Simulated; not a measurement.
## Al12W (Im-3) as a reference phase

Wanted: Al12W (Im-3) at rest, in the settings of the defect cells.

Main program and level: unnamed code; plane-wave PAW DFT, r2SCAN; relaxation of a reference phase for chemical potentials; PAW set soft_1.

## (1) The structure

The structure is cubic, space group Im-3 (No. 204). The conventional cell has a = 7.531 Å, b = 7.531 Å, c = 7.531 Å, α = 90.00°, β = 90.00°, γ = 90.00°. Nearest to Al lie 1 W at 2.71 Å and 10 Al at 2.77 to 2.90 Å. Nearest to W lie 12 Al at 2.71 Å. Farther neighbours are not listed.

## (2) Reference phase

Lattice and positions are set free, within the symmetry that the program keeps.

File r2scan/input.yaml:

```yaml
crystal:
  lattice:
    - [-3.7654664, 3.7654664, 3.7654664]
    - [3.7654664, -3.7654664, 3.7654664]
    - [3.7654664, 3.7654664, -3.7654664]
  atoms:
    - { symbol: Al, position: [0.30760668, 0.18689957, 0.49450625] }
    - { symbol: Al, position: [0.81310043, 0.12070711, 0.30760668] }
    - { symbol: Al, position: [0.87929289, 0.69239332, 0.18689957] }
    - { symbol: Al, position: [0.81310043, 0.50549375, 0.69239332] }
    - { symbol: Al, position: [0.12070711, 0.30760668, 0.81310043] }
    - { symbol: Al, position: [0.18689957, 0.87929289, 0.69239332] }
    - { symbol: Al, position: [0.50549375, 0.69239332, 0.81310043] }
    - { symbol: Al, position: [0.49450625, 0.30760668, 0.18689957] }
    - { symbol: Al, position: [0.18689957, 0.49450625, 0.30760668] }
    - { symbol: Al, position: [0.30760668, 0.81310043, 0.12070711] }
    - { symbol: Al, position: [0.69239332, 0.18689957, 0.87929289] }
    - { symbol: Al, position: [0.69239332, 0.81310043, 0.50549375] }
    - { symbol: W, position: [0.0, 0.0, 0.0] }
basis:
  ecutwfc: 500
  xc_grid: 2
hamiltonian:
  xc: r2scan
  pseudopotentials: { kind: paw, paw: { folder: soft_1 } }
kpoints:
  mp_grid: { grid: [7, 7, 7] }
scf:
  occupations: { method: fermi_dirac, width: 0.05 }
  max_iter: 150
output:
  forces: true
  stress: true
relax:
  f_tol: 0.01
  max_steps: 60
  cell: {}
checkpoint:
  write: "../r2scan.run"
  compress: false
  write_wavefunctions: false
  write_every: 100000
```

On the command line:

```
> dft run input.yaml --threads 4 --pin off --max-ram 6594MiB --backend cpu --events-out ev --progress --plain --runs-dir out
```

Numbers of over 12 decimals in the logs are rounded to 6 here.

The program printed:

```text
[... repeated set-up lines and file paths are left out, and long positions are rounded to six places ...]
Engine: dft, aarch64-unknown-linux-gnu
Pseudopotentials: kind: paw
Pseudopotential: Al, paw, valence charge 3, recommended cutoff 500 eV (meta_gga), soft_1/Al.paw
Pseudopotential: W, paw, valence charge 14, recommended cutoff 500 eV (meta_gga), soft_1/W.paw
Functional definition: r2SCAN
  parameter k0 = 0.174
  parameter k1 = 0.065
  parameter a1 = 4.9479
  exchange = r2scan_x(k0 = k0, k1 = k1, a1 = a1)
  correlation = r2scan_c
Crystal: 13 atoms, lattice volume = 213.558 Å³
Basis set: ecut = 500 eV, 5425 PW (Γ), exchange–correlation on 96×96×96 points (8 copies of the dense FFT grid, shifted against one another)
Bands: 38, of which v1, the nominal top of the filled ones, is band 25 counted from 1 (24 counted from 0)
Symmetry: 24 space group operations
Space group: Im-3 (ITA 204), of the structure as read, at distance tolerance 6.0e-5 Å
k-points: 24 of 343
Non-local potential: Al, projectors of the file, l = 0: 2, l = 1: 2, l = 2: 1
Non-local potential: W, projectors of the file, l = 0: 3, l = 1: 2, l = 2: 2, l = 3: 1
PAW form: soft (Blöchl's): semilocal exchange-correlation on the pseudo side does not see the compensation charge
PAW frozen core: Al, regenerated for the run's functional (the file was generated under x = pbe(κ = 0.804, μ = 0.219515), c = pbe(β = 0.066725))
PAW frozen core: W, regenerated for the run's functional (the file was generated under x = pbe(κ = 0.804, μ = 0.219515), c = pbe(β = 0.066725))
PAW one-centre angular grid: Al, 302 points (default); XC on 160 Gauss nodes
PAW one-centre angular grid: W, 590 points (default); XC on 160 Gauss nodes
Initial density: superposition of atomic densities (chi_scale 0.1, normalization cell, long waves kept (reshape's long-wave potential 0.01 eV rms))
Initial wavefunctions: pseudopotential atomic-orbital guess
Functional: x = r2scan, c = r2scan; τ floored in thin density (d = 2e-4 eV/Å³)
SCF iter   1: F=—  HF=-16884.388455 eV  |F-HF|=—  |Δ(HF+E_count)|=         —  Δρ=3.74e-2  dr2=3.97e0  dr2_τ=1.46e-1  ethr=3.10e-3  ⟨swp⟩=6.4  Hψ=4389  notcnv=0  defer=9
preconditioner: auto → Kerker (q_TF=auto, 2.142 Å⁻¹)  [metal: Δε(μ)=0.022 eV  Ē_g=7.085 eV  σ=0.050 eV  W_gap=0.11  n_scr=42 (ndim 8)  ℏωp=16.5 eV  f_vac=0.000  D(μ)=4.54/eV (n_scr^D=18)]
SCF iter   2: F=—  HF=-16884.155217 eV  |F-HF|=—  |Δ(HF+E_count)|=   2.33e-1  Δρ=1.93e-2  dr2=1.00e0  dr2_τ=1.23e-1  ethr=3.10e-3  ⟨swp⟩=2.5  Hψ=1901  notcnv=0  defer=120
SCF iter   3: F=—  HF=-16884.145092 eV  |F-HF|=—  |Δ(HF+E_count)|=   1.01e-2  Δρ=1.14e-2  dr2=3.04e-1  dr2_τ=3.95e-3  ethr=2.00e-3  ⟨swp⟩=2.0  Hψ=969  notcnv=0  defer=120
SCF iter   4: F=—  HF=-16884.079045 eV  |F-HF|=—  |Δ(HF+E_count)|=   6.60e-2  Δρ=7.24e-4  dr2=1.21e-3  dr2_τ=1.29e-4  ethr=6.08e-4  ⟨swp⟩=3.0  Hψ=1545  notcnv=0  defer=120
SCF iter   5: F=—  HF=-16884.079588 eV  |F-HF|=—  |Δ(HF+E_count)|=   5.43e-4  Δρ=2.89e-4  dr2=4.77e-4  dr2_τ=3.18e-5  ethr=2.43e-6  ⟨swp⟩=2.0  Hψ=1370  notcnv=0  defer=120
SCF iter   6: F=—  HF=-16884.079619 eV  |F-HF|=—  |Δ(HF+E_count)|=   3.09e-5  Δρ=6.07e-5  dr2=1.17e-5  dr2_τ=1.41e-7  ethr=9.54e-7  ⟨swp⟩=2.2  Hψ=1188  notcnv=0  defer=120
SCF iter   7: F=—  HF=-16884.079595 eV  |F-HF|=—  |Δ(HF+E_count)|=   2.40e-5  Δρ=1.55e-5  dr2=9.66e-7  dr2_τ=7.94e-9  ethr=2.34e-8  ⟨swp⟩=2.0  Hψ=1419  notcnv=0  defer=120
SCF iter   8: F=-16884.079597 eV  HF=-16884.079597 eV  |F-HF|=6.57e-9  |Δ(HF+E_count)|=   1.37e-6  Δρ=2.87e-6  dr2=3.43e-8  dr2_τ=7.71e-10  ethr=2.00e-10  ⟨swp⟩=5.0  Hψ=2993  notcnv=0
SCF 1 converged in 8 iterations: F = -16884.079597 eV  dr2 = 3.43e-8
  greatest PAW one-centre occupation: 1.000 electrons in one spin orbital (limit 2), on the W atom at site 12 (counted from 0), in its partial waves of l = 0
relax step   1: F+E_penalty+E_count = -16884.07959665 eV  Δ(F+E_penalty+E_count) = +0.000e0 eV  max|allowed force component| = 1.596e-2 eV/Å  Δτ_max = 0.0000 Å  P = +0.214 GPa  Ω = 213.558 Å³  (8 SCF iters, dr2 threshold 1.00e-7 eV, accepted)
[... the SCF cycles and remarks between the steps are left out from here to the last step ...]
relax step   2: F+E_penalty+E_count = -16884.08008025 eV  Δ(F+E_penalty+E_count) = -4.836e-4 eV  max|allowed force component| = 9.481e-3 eV/Å  Δτ_max = 0.0033 Å  P = -0.102 GPa  Ω = 214.335 Å³  energy of the carried Pulay correction = -3.971e-5 eV  (6 SCF iters, dr2 threshold 1.15e-7 eV, accepted)
relax step   3: F+E_penalty+E_count = -16884.08021499 eV  Δ(F+E_penalty+E_count) = -1.347e-4 eV  max|allowed force component| = 2.095e-3 eV/Å  Δτ_max = 0.0008 Å  P = -0.010 GPa  Ω = 214.140 Å³  energy of the carried Pulay correction = -2.976e-5 eV  (5 SCF iters, dr2 threshold 2.60e-8 eV, accepted)
Initial wavefunctions: pseudopotential atomic-orbital guess (no wavefunctions were taken with the density)
iter 1 solved again at ethr=1.84e-7 eV; its pass at ethr=3.10e-3 eV (dr2=9.22e-5 eV) is discarded
SCF iter   1: F=—  HF=-16884.080280 eV  |F-HF|=—  |Δ(HF+E_count)|=         —  Δρ=2.41e-6  dr2=1.48e-8  dr2_τ=6.47e-9  ethr=1.84e-7  ⟨swp⟩=3.1  Hψ=6992  notcnv=0
eigensolver tolerance schedule: the retry pair's looser diagonalisation over-reported the residual by 6245.05 of it (diagonalisation noise at 0.59 of the residual, at the tolerance the schedule requests for it); [...]
SCF iter   2: F=—  HF=-16884.080245 eV  |F-HF|=—  |Δ(HF+E_count)|=   3.54e-5  Δρ=1.46e-6  dr2=5.47e-9  dr2_τ=2.68e-10  ethr=2.95e-11  ⟨swp⟩=2.4  Hψ=1551  notcnv=0
SCF iter   3: F=—  HF=-16884.080245 eV  |F-HF|=—  |Δ(HF+E_count)|=   6.61e-9  Δρ=8.35e-7  dr2=2.78e-9  dr2_τ=1.33e-10  ethr=1.09e-11  ⟨swp⟩=2.0  Hψ=1406  notcnv=0
SCF iter   4: F=-16884.080245 eV  HF=-16884.080245 eV  |F-HF|=2.18e-11  |Δ(HF+E_count)|=   3.58e-9  Δρ=1.53e-7  dr2=3.18e-11  dr2_τ=2.12e-11  ethr=1.00e-12  ⟨swp⟩=3.0  Hψ=3615  notcnv=0
SCF 4 converged in 4 iterations: F = -16884.080245 eV  dr2 = 3.18e-11
relax step   4: F+E_penalty+E_count = -16884.08024505 eV  Δ(F+E_penalty+E_count) = -3.006e-5 eV  max|allowed force component| = 2.130e-3 eV/Å  Δτ_max = 0.0000 Å  P = -0.010 GPa  Ω = 214.140 Å³  stress off target by 1.00e-2 GPa  SCF on the basis re-selected at this cell (its energy is not comparable with the rows above)  (4 SCF iters)
basis re-selected at this cell: Δ(F+E_penalty+E_count) = -3.006e-5 eV, ΔP = -0.000 GPa vs the last step (what re-selecting the basis moved, of the pressure what is left beyond the Pulay correction that the steps carried, after the strain that the cell walked [...]
SCF converged after 4 iterations
Free energy (F): -16884.080245 eV
Harris-Foulkes:  -16884.080245 eV  (|F-HF|=2.18e-11)
Internal energy: -16884.046756 eV  (E = F + TS)
E sigma→0 (E₀):  -16884.063501 eV
Entropy (-TS):   -0.033489 eV (-2.576 meV/atom)
Fermi energy:    8.583909 eV
--- Per-component energies (eV) ---
  E_band       = -127.858567
  E_kinetic    = 701.042106
  E_local      = -1591.713710  (includes V_loc(G=0)·N_el)
  E_nonlocal   = 90.219124
  E_hartree    = 742.704538
  E_xc         = -671.519897
  E_vxc        = -630.874934  (∫ρ·V_xc dr)
  E_paw        = -14307.265519  (= ΣΔE_a)
  E_vpaw       = -210.175088  (= ΣTr[D̂ρ^β])
  E_aug_tail   = 0.000079  (compensation charges beyond the density's cutoff)
  E_vtau       = 28.234579  (kinetic-family band-sum trace: ∫τ·v_τ [+ j·A + Jᵃ·Aᵃ] dr)
  E_ewald      = -1846.204027
  E_core_change = -1.309451  (= ΣΔE_core)
  E_smearing   = -0.033489  (= −TS)
  E_closure    = 0.000000  (closes the sum)
  Σ components = -16884.080245   (vs F -16884.080245, Δ=0.00e0)
--- Forces (eV/Å), atoms counted from 1 ---
  atom   1  Al     0.00212995    -0.00082645     0.00000000
  atom   2  Al    -0.00082645    -0.00000000    -0.00212995
  atom   3  Al    -0.00000000     0.00212995     0.00082645
  atom   4  Al     0.00082645     0.00000000    -0.00212995
  atom   5  Al     0.00000000    -0.00212995    -0.00082645
  atom   6  Al     0.00082645    -0.00000000     0.00212995
  atom   7  Al     0.00000000    -0.00212995     0.00082645
  atom   8  Al    -0.00000000     0.00212995    -0.00082645
  atom   9  Al    -0.00082645     0.00000000     0.00212995
  atom  10  Al    -0.00212995    -0.00082645    -0.00000000
  atom  11  Al     0.00212995     0.00082645     0.00000000
  atom  12  Al    -0.00212995     0.00082645    -0.00000000
  atom  13  W     -0.00000000     0.00000000     0.00000000
  max |Σ_I F_I| component: 9.32e-18 eV/Å
--- Stress (GPa, compression-positive) ---
       -0.010000       0.000000      -0.000000
        0.000000      -0.010000       0.000000
        0.000000      -0.000000      -0.010000
  P = ⅓ Tr σ = -0.0100 GPa (-0.100 kbar)
--- Relaxed structure (3 steps of the walk, 3 accepted, 1 SCFs on fresh bases) ---
  F+E_penalty+E_count = -16884.08024505 eV   max|allowed force component| = 2.130e-3 eV/Å   (the final SCF, on the basis selected at the relaxed cell)
  cell:  # Å, volume = 214.1396 Å³
    - [-3.768880, 3.768880, 3.768880]
    - [3.768880, -3.768880, 3.768880]
    - [3.768880, 3.768880, -3.768880]
  atoms:
    - { symbol: Al, position: [0.307211, 0.187077, 0.494288] }
    - { symbol: Al, position: [0.812923, 0.120134, 0.307211] }
    - { symbol: Al, position: [0.879866, 0.692789, 0.187077] }
    - { symbol: Al, position: [0.812923, 0.505712, 0.692789] }
    - { symbol: Al, position: [0.120134, 0.307211, 0.812923] }
    - { symbol: Al, position: [0.187077, 0.879866, 0.692789] }
    - { symbol: Al, position: [0.505712, 0.692789, 0.812923] }
    - { symbol: Al, position: [0.494288, 0.307211, 0.187077] }
    - { symbol: Al, position: [0.187077, 0.494288, 0.307211] }
    - { symbol: Al, position: [0.307211, 0.812923, 0.120134] }
    - { symbol: Al, position: [0.692789, 0.187077, 0.879866] }
    - { symbol: Al, position: [0.692789, 0.812923, 0.505712] }
    - { symbol: W, position: [0, 0, 0] }
```

The job ended after 18 s (4 threads of Arm Neoverse V1, shared host; peak memory 0.84 GiB; 69 s of CPU time).

Little changed from the start: no atom moved by 0.005 Å and no cell edge by 0.1 %.

Numbers from this step:

```
energy per atom on the program's zero : -1298.7741 eV
```

## (3) Outcome

| Property | Result |
| --- | --- |
| formation energy from Al (fcc) and W (bcc) | -0.061 eV/atom |
| volume per atom, start and end | 16.43 and 16.47 Å³ |
| cell vectors at the end, lengths | 6.528, 6.528, 6.528 Å |

What this shows: The energy per atom is on the program's own zero and has a meaning only in differences between runs alike.

[Logs are printed without paths, hosts, clocks, repeated set-up lines and the standing remarks that a program may print on its own settings, such as how far it seeks lower states.]

[Elemental Th, Pa, Ac and Ra were run at their measured lattice, without relaxation.]

[Hosts, paths, dates, database ids (printed as entryN), source tags and the programs' standing remarks are cut or masked in the printed files.]
